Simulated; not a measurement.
# Effective band structure of C with a C vacancy, part 3 of 3

Wanted: the spectral function A(k,E) of C with a C vacancy along the parent's path.

DFT, r2SCAN, plane-wave PAW, default files, scalar-relativistic.

So far, gap on the path (eV): step 2 (the host crystal) 0.148.

**5. Other settings: scf.algorithm = "direct_min"**

This step: DFT, r2SCAN, plane-wave PAW, default files, scalar-relativistic; changed: scf.algorithm = "direct_min".

Some settings are changed to see whether the read-outs move.

Contents of input.yaml:

```yaml
crystal:
  lattice:
    - [0.0, 4.2540162426, 0.0]
    - [-4.9121148456, 1.4180054142, -3.3470114498]
    - [-4.9121148456, -1.4180054142, 3.3470114498]
  atoms:
    - { symbol: C, position: [0.1601748135, 0.5047417974, 1.005229091] }
    - { symbol: C, position: [0.6716944925, 0.6261812742, 0.1257607197] }
    - { symbol: C, position: [0.1601748135, 0.244770909, 0.7452582026] }
    - { symbol: C, position: [0.6521281631, 0.3759865966, 0.8740134034] }
    - { symbol: C, position: [0.1697344361, 0.0003768268, 0.499622775] }
    - { symbol: C, position: [0.6716944925, 0.1242392803, 0.6238187258] }
    - { symbol: C, position: [0.1697344361, 0.750377225, 0.2496231732] }
    - { symbol: C, position: [0.6695977896, 0.8757258296, 0.3742741704] }
    - { symbol: C, position: [0.8278579803, 0.4965248265, -0.0035602261] }
    - { symbol: C, position: [0.3361458804, 0.622924078, 0.1225667146] }
    - { symbol: C, position: [0.8278579803, 0.2535602261, 0.7534751735] }
    - { symbol: C, position: [0.8365984448, 1.0007957012, 0.5001128634] }
    - { symbol: C, position: [0.3361458804, 0.1274332854, 0.627075922] }
    - { symbol: C, position: [0.8365984448, 0.7498871366, 0.2492042988] }
    - { symbol: C, position: [0.3378619522, 0.8754750075, 0.3745249925] }
kpoints:
  mp_grid: { grid: [8, 6, 6] }
scf:
  occupations: { method: fermi_dirac, width: 0.05 }
  n_extra_bands: 17
  algorithm: direct_min
hamiltonian:
  xc: r2scan
  pseudopotentials: { kind: paw }
output:
  forces: true
  stress: true
  eigenstates:
    kpoints:
      - [0.0, 0.0, 0.0]
      - [0.0, -0.25, 0.25]
      - [0.0, -0.5, 0.5]
      - [0.0, 0.196582, 0.196582]
      - [0.0, -0.106836, -0.106836]
      - [0.0, -0.410254, -0.410254]
      # [... 12 more points ...]
      - [-0.2724365, 0.4241455, 0.2724365]
      - [-0.5, 0.5, -0.5]
    e_range: [-9.0, 4.0]
    unfold: { supercell_matrix: [[1, 1, -2], [-2, 2, -1], [-2, 2, 1]] }
```

Run with:

```sh
> dft run input.yaml --threads 4 --pin off --max-ram 12288MiB --backend cpu --events-out ev --progress --plain --runs-dir out
```

Numbers of over 12 decimals in the logs are rounded to 6 here.

Output:

```text
[...]
Crystal: 15 atoms, lattice volume = 139.880 Å³
Basis set: ecut = 500 eV, 3513 PW (Γ), exchange–correlation on 128×180×180 points (64 copies of the dense FFT grid, shifted against one another)
Bands: 47, of which v1, the nominal top of the filled ones, is band 30 counted from 1 (29 counted from 0)
Symmetry: 2 space group operations
[...]
k-points: 89 of 288 (time reversal used)
[...]
SCF iter   1: F=—  HF=-3766.248216 eV  |F-HF|=—  |Δ(HF+E_count)|=         —  Δρ=1.51e-2  dr2=2.92e-1  dr2_τ=2.71e0  ethr=1.77e-3  ⟨swp⟩=11.9  Hψ=21575  notcnv=0
[...]
SCF iter   5: F=-3766.462346 eV  HF=-3766.462346 eV  |F-HF|=1.65e-8  |Δ(HF+E_count)|=   1.69e-7  Δρ=5.70e-6  dr2=3.24e-8  dr2_τ=3.68e-9  ethr=1.92e-9  ⟨swp⟩=3.9  Hψ=9438  notcnv=0
SCF 1 converged in 5 iterations: F = -3766.462346 eV  dr2 = 3.24e-8
  Residual-converged pass: ⟨swp⟩=3.9  Hψ=9659  notcnv=0  max |occ|·‖R‖ = 6.7e-6 eV (tolerance 6.7e-6 eV)  dr2=3.45e-8  dr2_τ=3.84e-9  dr2_onsite=5.73e-10  max |Δocc| = 3.3e-10
[...]
SCF converged after 5 iterations
Stability not checked: this state was not tested for a lower state beside it, because a direct minimisation reached the state, and no test of it is asked (direct_minimisation; see scf.lower_state_search)
Free energy (F): -3766.462346 eV
[...]
Internal energy: -3766.433185 eV  (E = F + TS)
E sigma→0 (E₀):  -3766.447766 eV
Entropy (-TS):   -0.029161 eV (-1.944 meV/atom)
Fermi energy:    6.172588 eV
[...]
--- Forces (eV/Å), atoms counted from 1 ---
  atom   1  C      0.00180182     0.00074700    -0.00235760
  atom   2  C     -0.00068741     0.00596698     0.00068663
  atom   3  C     -0.00180182     0.00074700    -0.00235760
  atom   4  C     -0.00000000    -0.00200930     0.00924776
  atom   5  C     -0.00758268     0.00209428    -0.00110410
  atom   6  C      0.00068741     0.00596698     0.00068663
  atom   7  C      0.00758268     0.00209428    -0.00110410
  atom   8  C     -0.00000000    -0.00743240     0.00110961
  atom   9  C     -0.01862926    -0.00684914    -0.00212372
  atom  10  C     -0.00507177     0.00022808     0.00065580
  atom  11  C      0.01862926    -0.00684914    -0.00212372
  atom  12  C      0.00420318     0.00080454     0.00034677
  atom  13  C      0.00507177     0.00022808     0.00065580
  atom  14  C     -0.00420318     0.00080454     0.00034677
  atom  15  C      0.00000000     0.00353118    -0.00255258
  max |Σ_I F_I| component: 7.30e-5 eV/Å
--- Stress (GPa, compression-positive) ---
       -2.467502      -0.000000       0.000000
       -0.000000     -15.044937      -0.008540
        0.000000      -0.008540       1.491620
  P = ⅓ Tr σ = -5.3403 GPa (-53.403 kbar)
--- Band table (eV; the first three rows and the last of 89) ---
  k-point 0: bands = [... 26 lower, 4.2044, 4.7210, 5.5236, 6.4612, 6.7835, 7.0859, 7.3142, 7.6426, ... 13 higher]
  k-point 1: bands = [... 26 lower, 3.9136, 4.8945, 5.4507, 6.4590, 6.7696, 7.0294, 7.1885, 7.8229, ... 13 higher]
  k-point 2: bands = [... 26 lower, 3.9553, 4.7561, 5.5359, 6.3520, 6.7609, 6.9103, 7.0746, 7.9791, ... 13 higher]
  k-point 88: bands = [... 26 lower, 2.1131, 2.7261, 3.4430, 5.3200, 6.1940, 6.4268, 7.8900, 8.9672, ... 13 higher]
```

Elapsed: 47 s, on 4 threads of Intel Xeon Platinum 8488C (Sapphire Rapids), shared host; peak memory 1.8 GiB.

A(k,E), total over k along the path and E. Zero: Fermi level.

Ten even steps from '_' (0.00 eV⁻¹) to '@' (2.07 eV⁻¹), each cell a mean:
```
******--..__==__________..**--..__..++____
........________......::==....____::......
______________==++..______________====____
____________..____--..______________++::__
____________==____________________..____--
____________::--==______________++::______
____________..::__==____________..____::__
________________________________..____..__
______________________________________..==
______..____________==____________________
__....::__::______..____::__--..______....
..::::==__##________::__==..==##__________
%%##%%________________::__%%______________
________::..__________++::____::__________
______________________##..____..__________
________%%__________..::..__@@..__________
==____==::________....__@@==----________..
________++________==--....__::__________==
--________________..__--__--____________..
__##____--::__________________::______..__
__..__@@::++__________..______::..________
____@@__________::____..______________==__
```
Columns: k along the path (Å⁻¹) from 0 to 7.56 (not evenly spaced); rows upwards: E (eV) from -8.7 to 0.97.

Peaks of A(k,E) at the labelled points: for each region the eleven nearest the zero at most, each over 6 % of that point's highest, and the highest may be left out; weight and spread sum the levels within three half widths or 0.3 eV, so near peaks share levels. Peaks of the spectral function, the first 40 of 59 rows:

| point | weight on | E (eV) | A (1/eV) | weight near the peak | rms spread of levels (eV) |
| --- | --- | --- | --- | --- | --- |
| Γ | total | -7.12 | 2.318 | 0.374 | 0 |
| Γ | total | -6.24 | 3.692 | 0.582 | 0 |
| Γ | total | -4.5 | 3.597 | 0.908 | 0.077 |
| Γ | total | -4.34 | 2.71 | 0.908 | 0.077 |
| Γ | total | -3.86 | 1.023 | 0.157 | 0 |
| Γ | total | 0.3 | 0.241 | 0.025 | 0 |
| Γ | total | 0.62 | 2.711 | 0.863 | 0.151 |
| Γ | total | 0.92 | 2.81 | 0.454 | 0.044 |
| T | total | -8.6 | 6.135 | 0.995 | 0.052 |
| T | total | -8.32 | 0.383 | 0.995 | 0.052 |
| T | total | -4.5 | 3.495 | 0.912 | 0.076 |
| T | total | -4.34 | 2.768 | 0.912 | 0.076 |
| T | total | -3.84 | 1.017 | 0.154 | 0 |
| T | total | 0.6 | 2.866 | 0.882 | 0.144 |
| T | total | 0.9 | 2.827 | 0.882 | 0.144 |
| H_2 | total | -5.28 | 0.38 | 0.065 | 0.04 |
| H_2 | total | -3.4 | 0.357 | 0.057 | 0 |
| H_2 | total | -2.1 | 0.307 | 0.044 | 0 |
| H_2 | total | -1.58 | 2.267 | 0.363 | 0 |
| H_2 | total | -0.82 | 3.201 | 0.501 | 0 |
| H_2 | total | 0.6 | 0.7 | 0.432 | 0.117 |
| H_2 | total | 0.86 | 1.958 | 0.432 | 0.117 |
| H_0 | total | -3.6 | 0.402 | 0.079 | 0.069 |
| H_0 | total | -1.62 | 3.605 | 0.575 | 0 |
| H_0 | total | -0.18 | 2.819 | 0.446 | 0 |
| H_0 | total | 0.56 | 0.308 | 0.094 | 0.099 |
| H_0 | total | 0.76 | 0.36 | 0.094 | 0.099 |
| L | total | -6.82 | 1.836 | 0.517 | 0.054 |
| L | total | -6.72 | 2.034 | 0.517 | 0.054 |
| L | total | -6.2 | 0.75 | 0.117 | 0 |
| L | total | -4.14 | 0.495 | 0.076 | 0 |
| L | total | -3.66 | 0.987 | 0.157 | 0 |
| L | total | -2 | 3.117 | 0.497 | 0 |
| L | total | -0.46 | 2.448 | 0.382 | 0 |
| L | total | 0.02 | 0.518 | 0.201 | 0.105 |
| L | total | 0.24 | 0.869 | 0.201 | 0.105 |
| S_0 | total | -4.82 | 0.274 | 0.046 | 0.017 |
| S_0 | total | -3.64 | 0.384 | 0.059 | 0 |
| S_0 | total | -1.24 | 2.616 | 0.418 | 0 |
| S_0 | total | 0.1 | 4.334 | 0.692 | 0 |

The free energy moves by 0.0 meV an atom against the base run.

**6. Results**

- least gap of the main run, on its meshes and path: under 0.05 eV or none
- weight of the stored levels near the edges (6 eV each way at most) held by levels of under half a state: 71 %, in 6.7 levels a point
- strongest listed peak within 13 eV of the zero, at 1486.7 eV: 12.8 eV binding, mostly C 2s
- strongest listed peak within 13 eV of the zero, at 21.2 eV: 6.8 eV binding, mostly C 2p

What this shows: In C with a C vacancy, 6 % of the unfolded weight of the stored levels near the edges (6 eV each way at most) lies in levels of weight 0.8 or more, which follow one band of the small cell, and 71 % in levels under 0.5; close or degenerate levels can share a band's weight without a visible splitting, and the cell has no clear gap on its mesh. At 21.2 eV the valence spectrum has its highest listed peaks within 10.8 eV at 3.9 eV (C 2p), 5.0 eV (C 2p), 6.0 eV (C 2p), 6.1 eV (C 2p) and 6.8 eV (C 2p). At 1486.7 eV the valence spectrum has its highest listed peaks within 21.9 eV at 15.9 eV (C 2s), 17.1 eV (C 2s), 18.1 eV (C 2s), 19.6 eV (C 2s) and 20.4 eV (C 2s). The shell named is the one with most of the intensity, cross sections included, not always the one with most states there. Point labels of the unfolded spectra are those of the small cell's ideal zone; band tables of other cells use their own zones, and a strained cell shifts the points a little. One cell of 15 atoms and one direction of each star were sampled; over many such cells the split levels would merge into broadened bands.

[Logs are printed without paths, hosts, clocks, repeated set-up lines and the standing remarks that a program may print on its own settings, such as how far it seeks lower states.]

[Hosts, paths, dates, database ids (printed as entryN), source tags and the programs' standing remarks are cut or masked in the printed files.]

[Maps of the electrostatic potential energy from the program leave out the sawtooth potential of an applied field or a dipole correction, so their vacuum need not be flat; work functions include it.]
